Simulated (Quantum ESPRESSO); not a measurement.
# Collinear magnetic orders of MnGa with Quantum ESPRESSO, part 2 of 2

A self-consistent run ends on one state, which hangs on the start. Several orders of MnGa are started in Quantum ESPRESSO and their energies compared.

Quantum ESPRESSO 7.5; PBE; plane waves with GBRV 1.5 PBE potentials, no spin-orbit coupling.

So far, absolute magnetization (μB): step 2 (start 1: ferro +) 2.40.

## 5. Run 4, typed as antiferro q=(0,1/2,1/2) +−

The cell is doubled to 4 atoms to hold this order.

Contents of pw.py:

```python
from ase import Atoms
from ase.calculators.espresso import Espresso, EspressoProfile

atoms = Atoms(['Mn', 'Mn', 'Ga', 'Ga'],
    cell=[[2.7474043, 0.0, 0.0],
         [-2.7474043, 4.75864383, 0.0],
         [-1.37370215, 2.37932191, 4.118838]],
    scaled_positions=[[0.0, 0.0, 0.0],
         [0.0, 0.5, 0.0],
         [0.33333333, 0.08333333, 0.5],
         [0.33333333, 0.58333333, 0.5]],
    pbc=True,
    magmoms=[3.5, -3.5, 0.0, 0.0])
input_data = {
    'control': {'calculation': 'scf', 'prefix': 'pwscf', 'outdir': './tmp', 'disk_io': 'nowf'},
    'system': {'ecutwfc': 40.0, 'ecutrho': 280.0, 'nbnd': 44, 'occupations': 'smearing', 'smearing': 'fd', 'degauss': 0.00999582, 'nspin': 2},
    'electrons': {'conv_thr': 8e-09, 'electron_maxstep': 150, 'mixing_beta': 0.3},
}
atoms.calc = Espresso(
    profile=EspressoProfile(command='mpirun -n 2 pw.x -nk 2', pseudo_dir='pseudo'),
    pseudopotentials={'Ga': 'ga_pbe_v1.4.uspp.F.UPF', 'Mn': 'mn_pbe_v1.5.uspp.F.UPF'},
    input_data=input_data,
    kpts=(12, 6, 12),
    koffset=(0, 0, 0))
energy = atoms.get_potential_energy(force_consistent=True)
print(f'free energy: {energy:.6f} eV')
print('site moments (muB):', atoms.get_magnetic_moments().round(3))
```

Launch:

```
$ OMP_NUM_THREADS=1 python3 pw.py > pw.log
```

What it wrote:

```text
     [... lines left out ...]
free energy: -17049.368359 eV
site moments (muB): [ 2.227 -2.228  0.    -0.   ]
--- espresso.pwo ---
Program PWSCF v.7.5 starts
     [... lines left out ...]
     number of atoms/cell      =            4
     [... lines left out ...]
     number of electrons       =        68.00
     number of Kohn-Sham states=           44
     kinetic-energy cutoff     =      40.0000  Ry
     charge density cutoff     =     280.0000  Ry
     scf convergence threshold =      8.0E-09
     [... lines left out ...]
      4 Sym. Ops. (no inversion) found
     [... lines left out ...]
     number of k points=   154  Fermi-Dirac smearing, width (Ry)=  0.0100
     [... lines left out ...]
     iteration # 17     ecut=    40.00 Ry     beta= 0.30
     [... lines left out ...]
     Magnetic moment per site  (integrated on atomic sphere of radius R)
     atom   1 (R=0.390)  charge= 13.4996  magn=  2.2274
     atom   2 (R=0.390)  charge= 13.4996  magn= -2.2279
     atom   3 (R=0.390)  charge= 17.4461  magn=  0.0000
     atom   4 (R=0.390)  charge= 17.4461  magn= -0.0000
     [... lines left out ...]
     the Fermi energy is    16.1567 ev
!    total energy              =   -1253.10557104 Ry
     estimated scf accuracy    <          2.5E-09 Ry
     smearing contrib. (-TS)   =      -0.01900464 Ry
     [... lines left out ...]
     total magnetization       =    -0.00 Bohr mag/cell
     absolute magnetization    =     4.83 Bohr mag/cell
     convergence has been achieved in  17 iterations
```

It took 3.2 min on 2 MPI ranks of Intel Xeon 6975P-C (Granite Rapids), shared host; peak memory 0.65 GiB; 6.3 min of CPU time.

Numbers from this step:

| Quantity | Value |
| --- | --- |
| smearing term TS | 0.2586 eV |
| magnetization | 0 μB |
| absolute magnetization | 4.83 μB |
| final state | antiferromagnetic |
| largest moment | 2.228 μB |

## 6. Start 5: no spin polarisation

Contents of pw.py:

```python
from ase import Atoms
from ase.calculators.espresso import Espresso, EspressoProfile

atoms = Atoms(['Mn', 'Ga'],
    cell=[[2.7474043, 0.0, 0.0],
         [-1.37370215, 2.37932191, 0.0],
         [0.0, 0.0, 4.118838]],
    scaled_positions=[[0.0, 0.0, 0.0],
         [0.33333333, 0.66666667, 0.5]],
    pbc=True)
input_data = {
    'control': {'calculation': 'scf', 'prefix': 'pwscf', 'outdir': './tmp', 'disk_io': 'nowf'},
    'system': {'ecutwfc': 40.0, 'ecutrho': 280.0, 'nbnd': 24, 'occupations': 'smearing', 'smearing': 'fd', 'degauss': 0.00999582},
    'electrons': {'conv_thr': 4e-09, 'electron_maxstep': 150, 'mixing_beta': 0.3},
}
atoms.calc = Espresso(
    profile=EspressoProfile(command='mpirun -n 2 pw.x -nk 2', pseudo_dir='pseudo'),
    pseudopotentials={'Ga': 'ga_pbe_v1.4.uspp.F.UPF', 'Mn': 'mn_pbe_v1.5.uspp.F.UPF'},
    input_data=input_data,
    kpts=(12, 12, 12),
    koffset=(0, 0, 0))
energy = atoms.get_potential_energy(force_consistent=True)
print(f'free energy: {energy:.6f} eV')
```

Launch:

```
$ OMP_NUM_THREADS=1 python3 pw.py > pw.log
```

What it wrote:

```text
     [... lines left out ...]
free energy: -8524.480705 eV
--- espresso.pwo ---
Program PWSCF v.7.5 starts
     [... lines left out ...]
     number of atoms/cell      =            2
     [... lines left out ...]
     number of electrons       =        34.00
     number of Kohn-Sham states=           24
     kinetic-energy cutoff     =      40.0000  Ry
     charge density cutoff     =     280.0000  Ry
     scf convergence threshold =      4.0E-09
     [... lines left out ...]
     12 Sym. Ops. (no inversion) found
     [... lines left out ...]
     number of k points=   133  Fermi-Dirac smearing, width (Ry)=  0.0100
     [... lines left out ...]
     iteration # 12     ecut=    40.00 Ry     beta= 0.30
     [... lines left out ...]
     the Fermi energy is    15.9425 ev
!    total energy              =    -626.53783040 Ry
     estimated scf accuracy    <          2.7E-10 Ry
     smearing contrib. (-TS)   =      -0.01370132 Ry
     [... lines left out ...]
     convergence has been achieved in  12 iterations
```

The job ended after 13 s (2 MPI ranks; peak memory 0.28 GiB).

Read from the output:

* smearing term TS: 0.1864 eV
* final state: non-magnetic (no spin polarisation)

## 7. What a mistake does

One input was spoiled on purpose, to see how the program answers.

Contents of pw.in:

```
&CONTROL
  calculation = 'scf'
  prefix = 'pwscf'
  outdir = './tmp'
  pseudo_dir = './pseudo'
  disk_io = 'nowf'
/
&SYSTEM
  ibrav = 0
  nat = 2
  ntyp = 2
  encut = 500
  ecutwfc = 40
  ecutrho = 280
  nbnd = 26
  occupations = 'smearing'
  smearing = 'fd'
  degauss = 0.00999582
  nspin = 2
  starting_magnetization(1) = 0.2333
  starting_magnetization(2) = 0
/
&ELECTRONS
  conv_thr = 4d-09
  electron_maxstep = 60
  mixing_beta = 0.3
/
ATOMIC_SPECIES
Mn     54.9380 mn_pbe_v1.5.uspp.F.UPF
Ga     69.7230 ga_pbe_v1.4.uspp.F.UPF
CELL_PARAMETERS angstrom
   2.7474042958    0.0000000000    0.0000000000
  -1.3737021479    2.3793219146    0.0000000000
   0.0000000000    0.0000000000    4.1188380000
ATOMIC_POSITIONS crystal
Mn      0.0000000000    0.0000000000    0.0000000000
Ga      0.3333333300    0.6666666700    0.5000000000
K_POINTS automatic
12 12 12 0 0 0
```

Launch:

```
$ OMP_NUM_THREADS=1 mpirun -n 2 pw.x -nk 2 -in pw.in > pw.out
```

What it wrote:

```text
     [... lines left out ...]
Program PWSCF v.7.5 starts
     Error in routine  read_namelists (1):
      bad line in namelist &system: "  encut = 500" (error could be in the previous line)
 %%%%%%%%%%%%%%%%%%%%%%%%%%%%%%%%%%%%%%%%%%%%%%%%%%%%%%%%%%%%%%%%%%%%%%%%%%%%%%
     stopping ...
```

The job ended after 0.7 s (2 MPI ranks; peak memory 0.05 GiB).

The program refused the input before any cycle.

The program's message: “read_namelists (1): bad line in namelist &system: " encut = 500" (error could be in the previous line)”

The fault put into the input: a keyword of another program.

## 8. The states side by side

An order is kept where moments of 0.15 μB or more survive with the typed signs; meshes match where a doubled cell samples the same k points as the first cell.

Orders:

```
                     start        final state  typed order kept  energy over the lowest (meV a seeded atom)  largest site moment (μB)  net moment (μB a cell of the first run)  mesh matched  CPU time (s)
                   ferro +      ferromagnetic               yes                                           0                     2.188                                    2.091           yes         57.12
  antiferro q=(0,1/2,0) +-  antiferromagnetic               yes                                       6.041                      2.38                                        0           yes         358.3
  antiferro q=(0,0,1/2) +-  antiferromagnetic               yes                                       5.078                     2.247                                        0           yes         165.4
antiferro q=(0,1/2,1/2) +-  antiferromagnetic               yes                                       46.75                     2.228                                        0           yes         378.5
      no spin polarisation       non-magnetic                 -                                       250.2                         0                                        0           yes            25
```

## 9. Summary of results

* lowest state found: ferromagnetic (from ferro +)
* largest site moment: 2.19 μB
* next state with moments: antiferromagnetic, 5.08 meV a seeded atom higher
* state without moments: 250 meV a seeded atom higher

In words: Forming the moments gains more than four times the spread of the orders, as local moments do. The smearing terms TS of the orders run from 98 to 129 meV a seeded atom, so the differences would change at a smaller width: an order with a larger TS is lowered more by the smearing. Only these 5 starts were compared; other wavevectors, canted and longer-period orders were not. Energies are free energies at an electronic temperature of 1580 K, which lowers moments and differences where the moments are itinerant.

[Logs and program files are shortened in this print: banners, set-up blocks, solver, clock and traceback lines can be left out without a mark of their own.]

[Logs are printed without paths, hosts, clocks, repeated set-up lines and the standing remarks that a program may print on its own settings, such as how far it seeks lower states.]

[Hosts, paths, dates, database ids (printed as entryN), source tags and the programs' standing remarks are cut or masked in the printed files.]

[Where a cell is said to come from a database of computed structures, the database is the Materials Project.]
